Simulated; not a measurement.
Entries from a set of simulations; values are calculated unless marked as measured.

```xyz
1
Lattice="0.000 2.074 2.074 2.074 0.000 2.074 2.074 2.074 0.000" Properties=species:S:1:pos:R:3 pbc="T T T" subject="Lattice dynamics of Ag (Fm-3m, 1 atom in the cell)" method="DFT PBE, scalar-relativistic, plane waves, PAW" program="unnamed code" settings_of_one_run="cutoff 420 eV, 20×20×20 k-mesh, 4×4×4 q-mesh, Methfessel-Paxton occupations, smearing width 0.2 eV" cost="4 runs, 6.3 min in all on 4 threads of Arm Neoverse N1, shared host (the runs of this entry)" notes="With no gap, or one that is small against the smearing, the frequencies hang on the k mesh and the smearing, most of all near Kohn anomalies. These are harmonic frequencies at zero temperature: anharmonic shifts, linewidths and thermal expansion are left out." space_group_after_relaxation_within_0p01_a="Fm-3m" volume_per_atom="17.8 Å³" electronic_character="no gap on this mesh" lowest_mode_on_the_q_mesh_acoustic_modes_at_gamma_apart="48.9 cm⁻¹" highest_frequency_on_the_path_or_at_a_solved_wavevector="158 cm⁻¹" zero_point_energy_per_atom="19.1 meV" heat_capacity_at_300_k="24.4 J/(mol atoms K)" vibrational_entropy_at_300_k="44.3 J/(mol atoms K)" debye_temperature_second_moment="199 K" imaginary_modes_on_the_4x4x4_q_mesh="none"
Ag    0.000    0.000    0.000
```

[Logs are printed without paths, hosts, clocks, repeated set-up lines and the standing remarks that a program may print on its own settings, such as how far it seeks lower states.]

[Hosts, paths, dates, database ids (printed as entryN), source tags and the programs' standing remarks are cut or masked in the printed files.]
